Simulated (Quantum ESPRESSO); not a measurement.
# Monolayer T-ZrS2, strain +3 %: surface electronic structure, part 3 of 3

Wanted: the bands by layer, the work function or ionisation potential, and valence spectra of monolayer T-ZrS2, strain +3 %.

Quantum ESPRESSO 7.5; DFT, PBEsol, plane waves, ultrasoft GBRV pseudopotentials, scalar-relativistic.

So far, gap on the k-mesh (eV): step 2 (relaxing the atoms) 1.38; step 3 (self-consistent run) 1.38.

### 5. Bands by layer

The bands are solved at chosen points on the fixed potential, and their plane-wave coefficients give each state's share by layer.

Contents of bands.in:

```
&control
  calculation = 'bands'
  prefix = 'pes'
  outdir = './tmp'
  pseudo_dir = './pp'
  verbosity = 'high'
/
&system
  ibrav = 0
  nat = 3
  ntyp = 2
  ecutwfc = 40.0
  ecutrho = 200.0
  occupations = 'smearing'
  nbnd = 20
  smearing = 'fd'
  degauss = 0.00147
/
&electrons
  conv_thr = 1.8e-08
  mixing_beta = 0.3
  electron_maxstep = 120
  mixing_mode = 'local-TF'
  diago_full_acc = .true.
/
ATOMIC_SPECIES
S 32.0600 s_pbesol_v1.4.uspp.F.UPF
Zr 91.2240 zr_pbesol_v1.uspp.F.UPF
CELL_PARAMETERS angstrom
 3.738898920 0.000000000 0.000000000
 -1.869449460 3.237979940 0.000000000
 0.000000000 0.000000000 17.915640830
ATOMIC_POSITIONS crystal
S 0.333333330 0.666666670 0.577645410
Zr 0.000000000 0.000000000 0.500000000
S 0.666666670 0.333333330 0.422354590
K_POINTS crystal
48
 0.33333333 0.33333333 0.00000000 1
 0.31666667 0.31666667 0.00000000 1
 0.30000000 0.30000000 0.00000000 1
 0.28333333 0.28333333 0.00000000 1
 0.26666667 0.26666667 0.00000000 1
 0.25000000 0.25000000 0.00000000 1
 ! [... 40 more points ...]
 0.36666667 0.26666667 0.00000000 1
 0.35000000 0.30000000 0.00000000 1
```

Started as:

```console
OMP_NUM_THREADS=1 mpirun -n 4 pw.x -nk 4 -in bands.in > bands.out
```

The log of the run:

```text
[banner, memory and clock lines left out]
Program PWSCF v.7.5 starts

          URL

     Atomic positions and unit cell read from directory:
     ./tmp/pes.save/

     Message from routine setup:
     using ibrav=0 with symmetry is DISCOURAGED, use correct ibrav instead

     G-vector sticks info

     bravais-lattice index     =            0
     lattice parameter (alat)  =       7.0655  a.u.
     unit-cell volume          =    1463.6823 (a.u.)^3
     number of atoms/cell      =            3
     number of atomic types    =            2
     number of electrons       =        24.00
     number of Kohn-Sham states=           20
     kinetic-energy cutoff     =      40.0000  Ry
     charge density cutoff     =     200.0000  Ry
     Exchange-correlation= SLA  PW   PSX  PSC
                           (   1   4  10   8   0   0   0)

     celldm(1)=   7.065495  celldm(2)=   0.000000  celldm(3)=   0.000000
     celldm(4)=   0.000000  celldm(5)=   0.000000  celldm(6)=   0.000000

     crystal axes: (cart. coord. in units of alat)
               a(1) = (   1.000000   0.000000   0.000000 )
               a(2) = (  -0.500000   0.866025   0.000000 )
               a(3) = (   0.000000   0.000000   4.791689 )

     reciprocal axes: (cart. coord. in units 2 pi/alat)
               b(1) = (  1.000000  0.577351 -0.000000 )
               b(2) = (  0.000000  1.154701  0.000000 )
               b(3) = (  0.000000 -0.000000  0.208695 )

     PseudoPot. # 1 for S  read from file:
     ./pp/s_pbesol_v1.4.uspp.F.UPF
     Pseudo is Ultrasoft + core correction, Zval =  6.0
     Generated by new atomic code, or converted to UPF format
     Using radial grid of  907 points,  6 beta functions with:
                l(1) =   0
                l(2) =   0
                l(3) =   1
                l(4) =   1
                l(5) =   2
                l(6) =   2
     Q(r) pseudized with  8 coefficients,  rinner =    1.300   1.300   1.300
                                                       1.300   1.300

     PseudoPot. # 2 for Zr read from file:
     ./pp/zr_pbesol_v1.uspp.F.UPF
     Pseudo is Ultrasoft + core correction, Zval = 12.0
     Generated by new atomic code, or converted to UPF format
     Using radial grid of  887 points,  6 beta functions with:
[...]
l(4) =   1
                l(5) =   2
                l(6) =   2
     Q(r) pseudized with  6 coefficients,  rinner =    1.200   1.200   1.200
                                                       1.200   1.200

     atomic species   valence    mass     pseudopotential
     S                 6.00    32.06000     S ( 1.00)
     Zr               12.00    91.22400     Zr( 1.00)

     12 Sym. Ops., with inversion, found

                                    s                        frac. trans.

      isym =  1     identity

 cryst.   s( 1) = (     1          0          0      )
                  (     0          1          0      )
                  (     0          0          1      )

 cart.    s( 1) = (  1.0000000 -0.0000000  0.0000000 )
                  (  0.0000000  1.0000000  0.0000000 )
                  (  0.0000000  0.0000000  1.0000000 )

      isym =  2     180 deg rotation - cart. axis [1,0,0]

 cryst.   s( 2) = (     1          0          0      )
                  (    -1         -1          0      )
                  (     0          0         -1      )

 cart.    s( 2) = (  1.0000000  0.0000000  0.0000000 )
[...]
isym =  3     120 deg rotation - cryst. axis [0,0,1]

 cryst.   s( 3) = (     0          1          0      )
[...]
cart.    s( 3) = ( -0.5000000 -0.8660258  0.0000000 )
[...]
isym =  4     120 deg rotation - cryst. axis [0,0,-1]

 cryst.   s( 4) = (    -1         -1          0      )
[...]
cart.    s( 4) = ( -0.5000000  0.8660258  0.0000000 )
[...]
isym =  5     180 deg rotation - cryst. axis [0,1,0]

 cryst.   s( 5) = (    -1         -1          0      )
[...]
1        S      tau(   1) = (  0.3333333  0.6666667  0.5776454  )
         2        Zr     tau(   2) = (  0.0000000  0.0000000  0.5000000  )
         3        S      tau(   3) = (  0.6666667  0.3333333  0.4223546  )

     number of k points=    48  Fermi-Dirac smearing, width (Ry)=  0.0015
                       cart. coord. in units 2pi/alat
        k(    1) = (   0.3333333   0.5773505   0.0000000), wk =   0.0416667
        k(    2) = (   0.3166667   0.5484830   0.0000000), wk =   0.0416667
        k(    3) = (   0.3000000   0.5196155   0.0000000), wk =   0.0416667
        k(    4) = (   0.2833333   0.4907480   0.0000000), wk =   0.0416667
        k(    5) = (   0.2666667   0.4618804   0.0000000), wk =   0.0416667
        k(    6) = (   0.2500000   0.4330129   0.0000000), wk =   0.0416667
[...]
cryst. coord.
[...]
k(   46) = (   0.3833333   0.2333333   0.0000000), wk =   0.0416667
        k(   47) = (   0.3666667   0.2666667   0.0000000), wk =   0.0416667
        k(   48) = (   0.3500000   0.3000000   0.0000000), wk =   0.0416667

     Dense  grid:    69825 G-vectors     FFT dimensions: (  32,  32, 160)

     Smooth grid:    50099 G-vectors     FFT dimensions: (  30,  30, 144)

     Dynamical RAM for                 wfc:       1.91 MB

     Dynamical RAM for     wfc (w. buffer):       1.91 MB

     Dynamical RAM for           str. fact:       2.13 MB

     Dynamical RAM for           local pot:       0.00 MB

     Dynamical RAM for          nlocal pot:       5.15 MB

     Dynamical RAM for                qrad:       2.27 MB

     Dynamical RAM for          rho,v,vnew:       6.95 MB

     Dynamical RAM for           G-vectors:       4.38 MB

     Dynamical RAM for          h,s,v(r/c):       0.07 MB

     Dynamical RAM for          <psi|beta>:       0.02 MB

     Dynamical RAM for                 psi:       3.82 MB

     Dynamical RAM for                hpsi:       3.82 MB

     Dynamical RAM for                spsi:       3.82 MB

     Dynamical RAM for      wfcinit/wfcrot:       3.83 MB

     Dynamical RAM for           addusdens:      50.87 MB

     The potential is recalculated from file :
     ./tmp/pes.save/charge-density

     negative rho (up, down):  6.381E-02 0.000E+00
     Starting wfcs are   21 randomized atomic wfcs

     Band Structure Calculation
     Davidson diagonalization with overlap

     Computing kpt #:     1  of    12 on this pool

     Computing kpt #:     2  of    12 on this pool

     Computing kpt #:     3  of    12 on this pool

     Computing kpt #:     4  of    12 on this pool

     Computing kpt #:     5  of    12 on this pool

     Computing kpt #:     6  of    12 on this pool

[...]
Computing kpt #:    10  of    12 on this pool

     Computing kpt #:    11  of    12 on this pool

     Computing kpt #:    12  of    12 on this pool

     ethr =  7.50E-11,  avg # of iterations = 64.9

     End of band structure calculation

          k = 0.3333 0.5774 0.0000 (  6315 PWs)   bands (ev):

   -51.0800 -29.1998 -29.1998 -29.1318 -13.4728 -13.4728  -5.4804  -5.4804
    -5.3745  -3.9561  -3.9561  -3.7319  -0.1367   0.8658   0.8658   2.9749
     2.9749   6.4713   6.6195   6.7110

          k = 0.3167 0.5485 0.0000 (  6305 PWs)   bands (ev):

   -51.0801 -29.2108 -29.1877 -29.1320 -13.4950 -13.4552  -5.5810  -5.4803
    -5.2542  -3.9971  -3.9633  -3.6871  -0.1353   0.8244   0.8957   2.8408
     3.1295   6.4105   6.4496   6.6219

          k = 0.3000 0.5196 0.0000 (  6275 PWs)   bands (ev):

   -51.0803 -29.2193 -29.1754 -29.1326 -13.5140 -13.4511  -5.6862  -5.4738
    -5.0995  -4.0711  -3.9905  -3.5922  -0.1268   0.7702   0.9128   2.7272
     3.2936   6.1756   6.3864   6.5006

          k = 0.2833 0.4907 0.0000 (  6279 PWs)   bands (ev):

[...]
3.4418   5.9626   6.2533   6.4308

          k = 0.2667 0.4619 0.0000 (  6275 PWs)   bands (ev):

[...]
3.5425   5.7900   6.0883   6.4041

          k = 0.2500 0.4330 0.0000 (  6245 PWs)   bands (ev):

[...]
3.5642   5.6729   5.9127   6.4029

[...]
k = 0.3833 0.4907 0.0000 (  6285 PWs)   bands (ev):

[...]
3.4353   5.7170   6.0845   6.7348

          k = 0.3667 0.5196 0.0000 (  6271 PWs)   bands (ev):

[...]
-5.0437  -4.0701  -3.9854  -3.6077  -0.1576   0.8061   0.9031   2.7664
     3.2806   6.0347   6.3017   6.7263

          k = 0.3500 0.5485 0.0000 (  6303 PWs)   bands (ev):

   -51.0801 -29.2116 -29.1870 -29.1320 -13.5012 -13.4484  -5.6020  -5.4708
    -5.2418  -3.9939  -3.9655  -3.6893  -0.1393   0.8312   0.8923   2.8492
     3.1242   6.3540   6.4355   6.7307

     XML data file, pseudopotentials, collected wavefunctions

                                        0.00s GPU  (     863 calls)
```

Wall time 17 s (4 MPI ranks of AMD EPYC 9R14 (Zen 4), shared host); 65 s of CPU time.

A(k,E), total over k along the path and E. Zero: valence-band maximum.

Ten even steps from '0' (0.02 eV⁻¹) to '9' (2.94 eV⁻¹), each cell a mean:
```
113444686531113444420000000111
000011111100000111100000000000
222234432100000012344455433222
777642224443334445565555567777
233456653222222344210000001122
332233457885457642111000124433
000000000125653223344444431000
000000000000110000000000000000
000000001012321110000000000000
000013444689899754421000000000
112442124764446655456666432111
764212455310000231233445675577
889998652000000024223455579988
125666544333333346898788755531
985557898888788777655433344579
566664334454445544443110012465
000000000001110000012444444210
000000000000000000000011100000
000000000000000000000000000000
000000000000000000000000000000
000000000000000000000000000000
000000000000000000000000000000
```
Columns: k along the path (Å⁻¹) from 0 to 2.65; rows upwards: E (eV) from -6.91 to 4.90.

A(k,E), top over k along the path and E. Zero: valence-band maximum.

Ten even steps from '_' (0.00 eV⁻¹) to '@' (1.02 eV⁻¹), each cell a mean:
```
__....::::--==++====::..__..::--------..____________________
________________________________....________________________
....______........______________..............__________....
------::........::----::::::------::::::....______....::----
......::------::........::......::..____________________....
............::::------::..::::::::....____________..::::....
____________________....::..........::::::::------::________
____________________________________________________________
____________________..::--::..______________________________
________..--======++%%@@%%@@@@**++====::..__________________
__..::====::..::==****======++++======++********==--::....__
##**==::..::======--__________::--..::::--====++****++++####
####%%%%%%##++==::______________::==::::--========**@@%%####
..::==++++++==----::::::::::::::--==####****##%%##++==++--..
@@##++====++******++++++++++++++++++++++====------======##@@
++++++++++--::::::----------------------::..______..::==++++
________________________________________::------------..____
______________________________________________..____________
____________________________________________________________
____________________________________________________________
____________________________________________________________
____________________________________________________________
```
Columns: k along the path (Å⁻¹) from 0 to 2.65; rows upwards: E (eV) from -6.91 to 4.90.

A(k,E), middle over k along the path and E. Zero: valence-band maximum.

Values in eV⁻¹, 12 rows by 16 columns, each cell a mean:
```
0.13 0.24 0.34 0.48 0.48 0.25 0.08 0.15 0.35 0.40 0.22 0.10 0.09 0.09 0.12 0.12
0.87 0.80 0.68 0.50 0.33 0.16 0.09 0.11 0.24 0.44 0.82 1.09 1.14 1.10 0.97 0.88
0.54 0.62 0.75 0.75 0.70 0.46 0.30 0.37 0.56 0.51 0.30 0.19 0.17 0.20 0.39 0.53
0.09 0.08 0.10 0.13 0.23 0.62 0.89 0.77 0.44 0.37 0.33 0.30 0.26 0.27 0.16 0.10
0.03 0.03 0.03 0.05 0.07 0.08 0.13 0.10 0.07 0.07 0.05 0.05 0.05 0.04 0.03 0.03
0.05 0.10 0.16 0.16 0.26 0.37 0.30 0.35 0.33 0.27 0.25 0.23 0.18 0.13 0.08 0.05
0.52 0.42 0.32 0.29 0.21 0.08 0.06 0.06 0.13 0.15 0.17 0.28 0.29 0.36 0.45 0.52
0.23 0.29 0.44 0.53 0.48 0.54 0.60 0.58 0.50 0.57 0.59 0.47 0.40 0.37 0.31 0.23
0.34 0.34 0.41 0.40 0.49 0.47 0.43 0.45 0.50 0.43 0.35 0.21 0.09 0.14 0.27 0.34
0.02 0.02 0.03 0.03 0.03 0.04 0.04 0.04 0.03 0.03 0.04 0.11 0.18 0.13 0.04 0.02
0.01 0.01 0.01 0.01 0.01 0.01 0.01 0.01 0.01 0.01 0.01 0.01 0.01 0.01 0.01 0.01
0.00 0.00 0.01 0.01 0.01 0.01 0.01 0.01 0.01 0.01 0.01 0.01 0.01 0.01 0.00 0.00
```
Columns: k along the path (Å⁻¹) from 0 to 2.65; rows upwards: E (eV) from -6.91 to 4.90.

Peaks of A(k,E) at the labelled points: for each region the eleven nearest the zero at most, each over 6 % of that point's highest, and the highest may be left out; weight and spread sum the levels within three half widths or 0.3 eV, so near peaks share levels. Peaks of the spectral function, the first 40 of 50 rows:

| point | weight on | E (eV) | A (1/eV) | weight near the peak | rms spread of levels (eV) |
| --- | --- | --- | --- | --- | --- |
| K | total | -3.1 | 5.837 | 3 | 0.05 |
| K | total | -1.6 | 4.982 | 3 | 0.106 |
| K | total | 2.22 | 2.24 | 1 | 0 |
| K | total | 3.22 | 4.322 | 2 | 0 |
| K | top | -3.1 | 1.854 | 0.958 | 0.051 |
| K | top | -1.58 | 1.523 | 0.986 | 0.111 |
| K | top | 2.22 | 0.319 | 0.141 | 0 |
| K | top | 3.22 | 0.613 | 0.282 | 0 |
| K | middle | -3.1 | 1.089 | 0.552 | 0.048 |
| K | middle | -1.6 | 1.268 | 0.629 | 0.064 |
| K | middle | 2.22 | 1.1 | 0.491 | 0 |
| K | middle | 3.22 | 2.366 | 1.1 | 0 |
| Γ | total | -3.52 | 2.288 | 1 | 0 |
| Γ | total | -2.74 | 4.336 | 2 | 0 |
| Γ | total | -0.6 | 2.417 | 1 | 0 |
| Γ | total | 0 | 4.426 | 2 | 0 |
| Γ | total | 1.66 | 4.344 | 2 | 0 |
| Γ | total | 2.82 | 2.24 | 1 | 0 |
| Γ | top | -3.52 | 0.575 | 0.253 | 0 |
| Γ | top | -2.74 | 0.945 | 0.433 | 0 |
| Γ | top | -0.6 | 0.711 | 0.287 | 0 |
| Γ | top | 0 | 1.662 | 0.762 | 0 |
| Γ | top | 1.66 | 0.469 | 0.206 | 0 |
| Γ | top | 2.82 | 0.601 | 0.272 | 0 |
| Γ | middle | -3.52 | 0.91 | 0.401 | 0 |
| Γ | middle | -2.74 | 1.599 | 0.739 | 0 |
| Γ | middle | -0.6 | 0.533 | 0.233 | 0 |
| Γ | middle | 0 | 0.376 | 0.15 | 0 |
| Γ | middle | 1.66 | 2.429 | 1.136 | 0 |
| Γ | middle | 2.82 | 0.538 | 0.23 | 0 |
| M | total | -4.12 | 2.182 | 1 | 0 |
| M | total | -2.56 | 3.012 | 2 | 0.114 |
| M | total | -2.38 | 3.145 | 3 | 0.25 |
| M | total | -2 | 2.642 | 2 | 0.189 |
| M | total | -0.96 | 4.332 | 2 | 0.006 |
| M | total | 1.38 | 2.176 | 1 | 0 |
| M | total | 3.32 | 3.258 | 2 | 0.085 |
| M | top | -4.12 | 0.635 | 0.29 | 0 |
| M | top | -2.56 | 1.02 | 0.659 | 0.114 |
| M | top | -2.38 | 0.99 | 0.954 | 0.25 |

States with weight above 0.08 nearest the zero at K of the zone, within the window kept, -4.1 to 5.0 eV (levels that the program groups as degenerate share a row):

| E (eV) | weight, total | weight, top | weight, middle |
| --- | --- | --- | --- |
| -3.13 | 2.00 | 0.61 | 0.40 |
| -3.02 | 1.00 | 0.34 | 0.16 |
| -1.61 | 2.00 | 0.57 | 0.57 |
| -1.38 | 1.00 | 0.41 | 0.06 |
| 2.21 | 1.00 | 0.14 | 0.49 |
| 3.21 | 2.00 | 0.28 | 1.10 |

States with weight above 0.08 nearest the zero at Γ of the zone, within the window kept, -4.1 to 5.0 eV (levels that the program groups as degenerate share a row):

| E (eV) | weight, total | weight, top | weight, middle |
| --- | --- | --- | --- |
| -3.52 | 1.00 | 0.25 | 0.40 |
| -2.73 | 2.00 | 0.43 | 0.74 |
| -0.61 | 1.00 | 0.29 | 0.23 |
| 0.00 | 2.00 | 0.76 | 0.15 |
| 1.66 | 2.00 | 0.21 | 1.14 |
| 2.82 | 1.00 | 0.27 | 0.23 |

States with weight above 0.08 nearest the zero at M of the zone, within the window kept, -4.1 to 5.0 eV (levels that the program groups as degenerate share a row):

| E (eV) | weight, total | weight, top | weight, middle |
| --- | --- | --- | --- |
| -4.13 | 1.00 | 0.29 | 0.25 |
| -2.59 | 1.00 | 0.36 | 0.15 |
| -2.37 | 1.00 | 0.30 | 0.18 |
| -1.99 | 1.00 | 0.29 | 0.28 |
| -0.98 | 1.00 | 0.36 | 0.12 |
| -0.97 | 1.00 | 0.33 | 0.20 |
| 1.38 | 1.00 | 0.25 | 0.29 |
| 3.23 | 1.00 | 0.03 | 0.79 |
| 3.40 | 1.00 | 0.07 | 0.64 |

### 6. Summary of results

* ionisation potential: 6.56 eV
* electron affinity (Kohn–Sham): 5.18 eV

The valence top of monolayer T-ZrS2, strain +3 % lies 6.56 eV below the vacuum and the lowest empty level 5.18 eV. The gap on the path is indirect, from Γ to M. The strain counts from the parent's lattice, not from this functional's own. The affinity uses the Kohn–Sham gap, which is too small, so the true affinity is lower and the true ionisation potential usually higher.

[Logs are printed without paths, hosts, clocks, repeated set-up lines and the standing remarks that a program may print on its own settings, such as how far it seeks lower states.]

[Hosts, paths, dates, database ids (printed as entryN), source tags and the programs' standing remarks are cut or masked in the printed files.]

[Maps of the electrostatic potential energy from the unnamed code leave out the sawtooth potential of an applied field or a dipole correction, so their vacuum need not be flat; work functions include it.]
